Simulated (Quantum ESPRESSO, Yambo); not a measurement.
# CsI (Pm-3m): G0W0 in Yambo against the screening cutoff

Wanted: the cheapest screening cutoff that holds the gap of CsI (Pm-3m).

Program: Yambo 5.3.0. Level of theory: PBE and many-body steps on it, plane waves. Results are calculated unless marked as measured.

**1. The structure**

It takes space group Pm-3m (No. 221, cubic). The conventional cell has a = 4.567 Å, b = 4.567 Å, c = 4.567 Å, α = 90.00°, β = 90.00°, γ = 90.00°. Nearest to Cs lie 8 I at 3.95 Å. Nearest to I lie 8 Cs at 3.95 Å. Farther neighbours and most contacts between anions are not listed.

Structure file:

```cif
data_structure
_symmetry_space_group_name_H-M 'P 1'
_symmetry_Int_Tables_number 1
_cell_length_a 4.5667
_cell_length_b 4.5667
_cell_length_c 4.5667
_cell_angle_alpha 90.000
_cell_angle_beta 90.000
_cell_angle_gamma 90.000
_cell_volume 95.24
loop_
_atom_site_label
_atom_site_type_symbol
_atom_site_fract_x
_atom_site_fract_y
_atom_site_fract_z
_atom_site_occupancy
Cs1 Cs 0.00000 0.00000 0.00000 1
I2 I 0.50000 0.50000 0.50000 1
```

The cell and positions come from the Crystallography Open Database and are kept as given unless a step says otherwise. Spin-orbit coupling is left out unless a step names it.

**2. 2.25 Ha**

This step: Yambo 5.3.0; G0W0 on PBE, plane waves, norm-conserving pseudopotentials.

G0W0 replaces the xc potential by the self-energy, built once from these orbitals. Only a window of levels is corrected, while the sums run over the empty bands that the input names.

Input file gw7.in:

```
HF_and_locXC
gw0
dyson
ppa
em1d
rim_cut
RandQpts= 1000000
RandGvec= 1 RL
EXXRLvcs= 76 Ry
VXCRLvcs= 304 Ry
Chimod= "HARTREE"
% BndsRnXp
 1 | 117 |
%
NGsBlkXp= 4.5 Ry
% LongDrXp
 1 | 1 | 1 |
%
% GbndRnge
 1 | 117 |
%
DysSolver= "n"
ExtendOut
PPAPntXp= 27.21138 eV
% QPkrange
 6 | 6 | 16 | 19 |
 1 | 1 | 16 | 19 |
%
```

On the command line:

```bash
$ OMP_NUM_THREADS=1 mpirun -n 8 yambo -F gw7.in -J gw7 -C gw7 > gw7.log
```

The program printed:

```text
 Yambo, version 5.3.0

 [02] CORE Variables Setup
 =========================

  [... cell, symmetries and grids as in the set-up ...]

  [02.05] Energies & Occupations
  ==============================

  [X] === General ===
  [X] Electronic Temperature                        :  0.000000  0.000000 [eV K]
  [X] Bosonic    Temperature                        :  0.000000  0.000000 [eV K]
  [X] Finite Temperature mode                       : no
  [X] El. density                                   :  0.35700E+24 [cm-3]
  [X] Fermi Level                                   :  4.500340 [eV]

  [X] === Gaps and Widths ===
  [X] Conduction Band Min                           :  3.887359 [eV]
  [X] Valence Band Max                              :  0.000000 [eV]
  [X] Filled Bands                                  :  17
  [X] Empty Bands                                   :    18   414
  [X] Direct Gap                                    :  3.972813 [eV]
  [X] Direct Gap localized at k                     :  1
  [X] Indirect Gap                                  :  3.887359 [eV]
  [X] Indirect Gap between kpts                     :   6   1
  [X] Last valence band width                       :  1.295029 [eV]
  [X] 1st conduction band width                     :  3.311567 [eV]

 [03] Transferred momenta grid and indexing
 ==========================================

 IBZ Q-points                                      :  10
 BZ  Q-points                                      :   64

 K/Q-points units:
 rlu = crystal or reduced units; cc = cartesian coordinates; iku = interal k-units

 Q [ 1]         [rlu]:  0.000000  0.000000  0.000000
 Q [ 2]         [rlu]:  0.000000  0.000000  0.250000
 Q [ 3]         [rlu]:  0.000000  0.000000 -0.500000
 Q [ 4]         [rlu]:  0.000000  0.250000  0.250000
 Q [ 5]         [rlu]:  0.000000  0.250000 -0.500000
 Q [ 6]         [rlu]:  0.000000 -0.500000 -0.500000
 Q [ 7]         [rlu]:  0.250000  0.250000  0.250000
 Q [ 8]         [rlu]:  0.250000  0.250000 -0.500000
 Q [ 9]         [rlu]:  0.250000 -0.500000 -0.500000
 Q [10]         [rlu]: -0.500000 -0.500000 -0.500000

 [04] Coloumb potential Random Integration (RIM)
 ===============================================

  [04.01] RIM initialization
  ==========================

  * Diagonal components only detected *

  8 x (sBL volume)        :  0.048244 [a.u.]
  sBZ random points       :  1000000
  Points outside the sBZ  :   7992674
  RL volume               :  0.385954 [a.u.]
  Integrated volume       :  0.386308 [a.u.]

  [04.02] RIM integrals
  =====================

  Gamma point sphere radius             :  0.066034 [a.u.]
  Points outside the sphere             :   799758
  [Int_sBZ(q=0) 1/q^2]*(Vol_sBZ)^(-1/3) =:  7.677921
                                 should be <:  7.795600

  Summary of Coulomb integrals for non-metallic bands |Q|[au] RIM/Bare

  Q [1] 0.100000E-4 0.984904 * Q [2] 0.182020 1.050352
  Q [4] 0.257415 1.048056 * Q [7] 0.315267 1.034451
  Q [3] 0.364040 1.019613 * Q [5] 0.407009 1.017752
  Q [8] 0.445856 1.015471 * Q [6] 0.514830 1.012155
  Q [9] 0.546059 1.010963 * Q [10] 0.630535 1.008585

 [WARNING] [Xp] User bands 1-117 break level degeneracy

 [05] Dipoles
 ============

  [05.01] Setup: observables and procedures
  =========================================

  [WARNING] [x,Vnl] slows the Dipoles computation. To neglect it rename the ns.kb_pp file

 [06] Dynamic Dielectric Matrix (PPA)
 ====================================

 [SLK-Inversion]  Pools        :  2
 [SLK-Inversion]  BLACS grid   :  2  2

 [WR./gw7//ndb.pp]---------------------------------------------------------------
  Brillouin Zone Q/K grids (IBZ/BZ)                :   10   64   10   64
  RL vectors                                       :   8829 [WF]
  Coulomb cutoff potential                         : none
  Electronic Temperature                           :  0.000000 [K]
  Bosonic    Temperature                           :  0.000000 [K]
  PPA    diel. fun.  energies                      : Perdew, Burke & Ernzerhof(X)+Perdew, Burke & Ernzerhof(C)
  wavefunctions                                    : Perdew, Burke & Ernzerhof(X)+Perdew, Burke & Ernzerhof(C)
  Global Gauge                                     : length
  X matrix size                                    :   93
  X band range                                     :    1  117
  X e/h energy range                               : -1.000000 -1.000000 [eV]
  X Time ordering                                  : R
  X Hxc Kernel                                     : HARTREE
  X Drude frequency                                :  0.000000  0.000000
  X poles                                          :  100.0000 [o/o]
  RL vectors in the sum                            :   8829
  [r,Vnl] included                                 : yes
  Field direction                                  :  0.577350E-5  0.577350E-5  0.577350E-5
  BZ energy Double Grid                            : no
  BZ energy DbGd points                            : 0
  BZ Q point size factor                           : -1.000000
  X Optical Averaged directions                    : none

 [07] Local Exchange-Correlation + Non-Local Fock
 ================================================

 [VXC] Plane waves :   57555
 [EXS] Plane waves :   7153

 QP @ state[ 1 ] K range:  1  1
 QP @ state[ 1 ] b range:  16  19
 QP @ state[ 2 ] K range:   6   6
 QP @ state[ 2 ] b range:  16  19

 [xc] Functional : Perdew, Burke & Ernzerhof(X)+Perdew, Burke & Ernzerhof(C)
 [xc] LIBXC used to calculate xc functional
  PP Number of Atomic Species                      :  2
  NLCC RL compoments                               :   57555
  PP Number of Atomic Species                      :  2
  NLCC RL compoments                               :   57555

 [xc] E_xc :  -25.08192 [Ha]
      E_xc :  -50.16385 [Ry]

  Local XC kind (lXC) : Perdew, Burke & Ernzerhof(X)+Perdew, Burke & Ernzerhof(C)
  Non-Local XC kind (nlXC) : Hartree-Fock

  Corrections @ K [1] :  [eV]
 <16|nlXC|16> = -16.09349 -0.11840E-16 <16|lXC|16> = -13.12567 -0.94408E-16
 <17|nlXC|17> = -16.09340 -0.58226E-18 <17|lXC|17> = -13.12567 -0.28028E-16
 <18|nlXC|18> = -3.927436 -0.24978E-17 <18|lXC|18> = -7.598691  0.37763E-15
 <19|nlXC|19> = -3.361523  0.12848E-17 <19|lXC|19> = -7.045202 -0.64906E-16

  Corrections @ K [6] :  [eV]
 <16|nlXC|16> = -15.58550 -0.59823E-17 <16|lXC|16> = -12.30860  0.18882E-15
 <17|nlXC|17> = -16.17147  0.47049E-17 <17|lXC|17> = -13.22670 -0.94408E-16
 <18|nlXC|18> = -3.298994 -0.60863E-18 <18|lXC|18> = -6.996225  0.43964E-21
 <19|nlXC|19> = -4.113268 -0.15259E-17 <19|lXC|19> = -7.987631 -0.47204E-16

 [08] Dyson equation: Newton solver
 ==================================

  [08.01] G0W0 (W PPA)
  ====================

  [  GW  ] Bands range     :    1  117
  [GW/PPA] G damping       :  0.100000 [eV]

  QP @ state[ 1 ] K range:  1  1
  QP @ state[ 1 ] b range:  16  19
  QP @ state[ 2 ] K range:   6   6
  QP @ state[ 2 ] b range:  16  19

   Sc/G bands                                       :    1  117
   Sc/G damping                                     :  0.100000 ev
   Sc bands terminator                              : no
   Sx RL components                                 :   7153

   QP @ state[ 1 ] K range                          :  1  1
   QP @ state[ 1 ] b range                          :  16  19
   QP @ state[ 2 ] K range                          :   6   6
   QP @ state[ 2 ] b range                          :  16  19
   GF energies kind                                 : Perdew, Burke & Ernzerhof(X)+Perdew, Burke & Ernzerhof(C)
   GF WF`s kind                                     : Perdew, Burke & Ernzerhof(X)+Perdew, Burke & Ernzerhof(C)
   Xs energies kind                                 : Perdew, Burke & Ernzerhof(X)+Perdew, Burke & Ernzerhof(C)
   Xs WF`s kind                                     : Perdew, Burke & Ernzerhof(X)+Perdew, Burke & Ernzerhof(C)

 [11] Game Over & Game summary
```

The job ended after 53 s (8 MPI ranks of Arm Neoverse V1, shared host; peak memory 3.7 GiB; 6.5 min of CPU time).

This step gave:

```yaml
g0w0_gap_on_the_points_computed: 5.479 eV
starting_gap_on_the_mesh: 3.887 eV
k_of_the_valence_top: 0, -0.5, -0.5
k_of_the_conduction_bottom: 0, 0, 0
least_direct_g0w0_gap_on_the_computed_points: 5.580 eV
z_at_the_valence_top: 0.8227
z_at_the_conduction_bottom: 0.8567
```

The gap on the mesh goes from 3.89 eV to 5.48 eV, a correction of +1.59 eV.

**3. 3.5 Ha**

gw8.in, as its differences from gw7.in of step 2:

```diff
@@ -14,3 +14,3 @@
 %
-NGsBlkXp= 4.5 Ry
+NGsBlkXp= 7 Ry
 % LongDrXp
```

On the command line:

```bash
$ OMP_NUM_THREADS=1 mpirun -n 8 yambo -F gw8.in -J gw8 -C gw8 > gw8.log
```

The program printed:

```text
 Yambo, version 5.3.0

 [02] CORE Variables Setup
 =========================

  [... cell, symmetries and grids as in the set-up ...]

  [02.05] Energies & Occupations
  ==============================

  [X] === General ===
  [X] Electronic Temperature                        :  0.000000  0.000000 [eV K]
  [X] Bosonic    Temperature                        :  0.000000  0.000000 [eV K]
  [X] Finite Temperature mode                       : no
  [X] El. density                                   :  0.35700E+24 [cm-3]
  [X] Fermi Level                                   :  4.500340 [eV]

  [X] === Gaps and Widths ===
  [X] Conduction Band Min                           :  3.887359 [eV]
  [X] Valence Band Max                              :  0.000000 [eV]
  [X] Filled Bands                                  :  17
  [X] Empty Bands                                   :    18   414
  [X] Direct Gap                                    :  3.972813 [eV]
  [X] Direct Gap localized at k                     :  1
  [X] Indirect Gap                                  :  3.887359 [eV]
  [X] Indirect Gap between kpts                     :   6   1
  [X] Last valence band width                       :  1.295029 [eV]
  [X] 1st conduction band width                     :  3.311567 [eV]

 [03] Transferred momenta grid and indexing
 ==========================================

 IBZ Q-points                                      :  10
 BZ  Q-points                                      :   64

 K/Q-points units:
 rlu = crystal or reduced units; cc = cartesian coordinates; iku = interal k-units

 Q [ 1]         [rlu]:  0.000000  0.000000  0.000000
 Q [ 2]         [rlu]:  0.000000  0.000000  0.250000
 Q [ 3]         [rlu]:  0.000000  0.000000 -0.500000
[...]
NLCC RL compoments                               :   57555
  PP Number of Atomic Species                      :  2
  NLCC RL compoments                               :   57555

 [xc] E_xc :  -25.08192 [Ha]
      E_xc :  -50.16385 [Ry]

  Local XC kind (lXC) : Perdew, Burke & Ernzerhof(X)+Perdew, Burke & Ernzerhof(C)
  Non-Local XC kind (nlXC) : Hartree-Fock

  Corrections @ K [1] :  [eV]
 <16|nlXC|16> = -16.09349 -0.11840E-16 <16|lXC|16> = -13.12567 -0.94408E-16
 <17|nlXC|17> = -16.09340 -0.58226E-18 <17|lXC|17> = -13.12567 -0.28028E-16
 <18|nlXC|18> = -3.927436 -0.24978E-17 <18|lXC|18> = -7.598691  0.37763E-15
[...]
Corrections @ K [6] :  [eV]
[...]
<18|nlXC|18> = -3.298994 -0.60863E-18 <18|lXC|18> = -6.996225  0.43964E-21
 <19|nlXC|19> = -4.113268 -0.15259E-17 <19|lXC|19> = -7.987631 -0.47204E-16

 [08] Dyson equation: Newton solver
 ==================================

  [08.01] G0W0 (W PPA)
  ====================

  [  GW  ] Bands range     :    1  117
  [GW/PPA] G damping       :  0.100000 [eV]

  QP @ state[ 1 ] K range:  1  1
  QP @ state[ 1 ] b range:  16  19
  QP @ state[ 2 ] K range:   6   6
  QP @ state[ 2 ] b range:  16  19

   Sc/G bands                                       :    1  117
   Sc/G damping                                     :  0.100000 ev
   Sc bands terminator                              : no
   Sx RL components                                 :   7153

   QP @ state[ 1 ] K range                          :  1  1
   QP @ state[ 1 ] b range                          :  16  19
   QP @ state[ 2 ] K range                          :   6   6
   QP @ state[ 2 ] b range                          :  16  19
   GF energies kind                                 : Perdew, Burke & Ernzerhof(X)+Perdew, Burke & Ernzerhof(C)
   GF WF`s kind                                     : Perdew, Burke & Ernzerhof(X)+Perdew, Burke & Ernzerhof(C)
   Xs energies kind                                 : Perdew, Burke & Ernzerhof(X)+Perdew, Burke & Ernzerhof(C)
   Xs WF`s kind                                     : Perdew, Burke & Ernzerhof(X)+Perdew, Burke & Ernzerhof(C)

 [11] Game Over & Game summary
```

The job ended after 95 s (8 MPI ranks; peak memory 3.7 GiB).

This step gave:

* G0W0 gap on the points computed: 5.591 eV
* starting gap on the mesh: 3.887 eV
* k of the valence top: 0, -0.5, -0.5
* k of the conduction bottom: 0, 0, 0
* least direct G0W0 gap on the computed points: 5.690 eV
* Z at the valence top: 0.8193
* Z at the conduction bottom: 0.8568

Against the run before, the gap moves by +0.112 eV.

**4. 7.25 Ha**

gw9.in, as its differences from gw8.in of step 3:

```diff
@@ -14,3 +14,3 @@
 %
-NGsBlkXp= 7 Ry
+NGsBlkXp= 14.5 Ry
 % LongDrXp
```

On the command line:

```bash
$ OMP_NUM_THREADS=1 mpirun -n 8 yambo -F gw9.in -J gw9 -C gw9 > gw9.log
```

The program printed:

```text
 Yambo, version 5.3.0

 [02] CORE Variables Setup
 =========================

  [... cell, symmetries and grids as in the set-up ...]

  [02.05] Energies & Occupations
  ==============================

  [X] === General ===
  [X] Electronic Temperature                        :  0.000000  0.000000 [eV K]
  [X] Bosonic    Temperature                        :  0.000000  0.000000 [eV K]
  [X] Finite Temperature mode                       : no
  [X] El. density                                   :  0.35700E+24 [cm-3]
[...]
QP @ state[ 1 ] b range                          :  16  19
   QP @ state[ 2 ] K range                          :   6   6
   QP @ state[ 2 ] b range                          :  16  19
   GF energies kind                                 : Perdew, Burke & Ernzerhof(X)+Perdew, Burke & Ernzerhof(C)
   GF WF`s kind                                     : Perdew, Burke & Ernzerhof(X)+Perdew, Burke & Ernzerhof(C)
   Xs energies kind                                 : Perdew, Burke & Ernzerhof(X)+Perdew, Burke & Ernzerhof(C)
   Xs WF`s kind                                     : Perdew, Burke & Ernzerhof(X)+Perdew, Burke & Ernzerhof(C)

 [11] Game Over & Game summary
```

Wall time 5.7 min (8 MPI ranks); peak memory 3.7 GiB.

This step gave:

```
G0W0 gap on the points computed              : 5.582 eV
starting gap on the mesh                     : 3.887 eV
k of the valence top                         : 0, -0.5, -0.5
k of the conduction bottom                   : 0, 0, 0
least direct G0W0 gap on the computed points : 5.684 eV
```

Against the run before, the gap moves by −0.008 eV.

**5. 9 Ha**

gw10.in, as its differences from gw9.in of step 4:

```diff
@@ -14,3 +14,3 @@
 %
-NGsBlkXp= 14.5 Ry
+NGsBlkXp= 18 Ry
 % LongDrXp
```

On the command line:

```bash
$ OMP_NUM_THREADS=1 mpirun -n 8 yambo -F gw10.in -J gw10 -C gw10 > gw10.log
```

The program printed:

```text
 Yambo, version 5.3.0

 [02] CORE Variables Setup
 =========================

  [... cell, symmetries and grids as in the set-up ...]

  [02.05] Energies & Occupations
  ==============================

  [X] === General ===
  [X] Electronic Temperature                        :  0.000000  0.000000 [eV K]
  [X] Bosonic    Temperature                        :  0.000000  0.000000 [eV K]
  [X] Finite Temperature mode                       : no
  [X] El. density                                   :  0.35700E+24 [cm-3]
[...]
QP @ state[ 1 ] b range                          :  16  19
   QP @ state[ 2 ] K range                          :   6   6
   QP @ state[ 2 ] b range                          :  16  19
   GF energies kind                                 : Perdew, Burke & Ernzerhof(X)+Perdew, Burke & Ernzerhof(C)
   GF WF`s kind                                     : Perdew, Burke & Ernzerhof(X)+Perdew, Burke & Ernzerhof(C)
   Xs energies kind                                 : Perdew, Burke & Ernzerhof(X)+Perdew, Burke & Ernzerhof(C)
   Xs WF`s kind                                     : Perdew, Burke & Ernzerhof(X)+Perdew, Burke & Ernzerhof(C)

 [11] Game Over & Game summary
```

Run time: 11 min. Hardware: 8 MPI ranks; peak memory 3.9 GiB.

This step gave:

```
G0W0 gap on the points computed              : 5.579 eV
starting gap on the mesh                     : 3.887 eV
k of the valence top                         : 0, -0.5, -0.5
k of the conduction bottom                   : 0, 0, 0
least direct G0W0 gap on the computed points : 5.682 eV
```

Against the run before, the gap moves by −0.003 eV.

**6. The runs together**

Times are wall times on 8 MPI ranks of Arm Neoverse V1, shared host, good to a factor of about two.

```csv
run,mesh,bands,screening cutoff (eV),DFT gap (eV),gap on the mesh (eV),direct (eV),time
2.25 Ha,4×4×4,117,61.2,3.887,5.479,5.580,53 s
3.5 Ha,4×4×4,117,95.2,3.887,5.591,5.690,95 s
7.25 Ha,4×4×4,117,197.3,3.887,5.582,5.684,5.7 min
9 Ha,4×4×4,117,244.9,3.887,5.579,5.682,11 min
```

**7. Outcome**

```yaml
2p25_ha: 5.479 eV
3p5_ha: 5.591 eV
7p25_ha: 5.582 eV
9_ha: 5.579 eV
known_limits: not at the basis limit; no spin-orbit coupling
```

In words: The setting moved: screening cutoff. From 2.25 Ha to 9 Ha the gap moves by +0.10 eV, for 13 times the time. It holds to 0.03 eV from 3.5 Ha on. Bands and screening cutoff are coupled, so a series along one setting does not show full convergence. Bands and cutoff are finite, so the gap is not at the basis limit. The miss can reach some tenths of an eV and take either sign; the mesh is an error of its own. In the G0W0 runs levels were corrected at 2 k points alone, so a gap called «on the mesh» is the least over those, and an edge elsewhere would be missed. The many-body steps are scalar-relativistic: spin-orbit coupling is not in them.

[Paths, hosts, dates, memory and timing lines, banners, echoed tables and standing remarks are left out of the program output.]

[Logs are printed without paths, hosts, clocks, repeated set-up lines and the standing remarks that a program may print on its own settings, such as how far it seeks lower states.]

[Runs of the session that timed out or met a known fault of the program may be left out.]

[Hosts, paths, dates, database ids (printed as entryN), source tags and the programs' standing remarks are cut or masked in the printed files.]

[This study's Quantum ESPRESSO runs used version 7.5.]
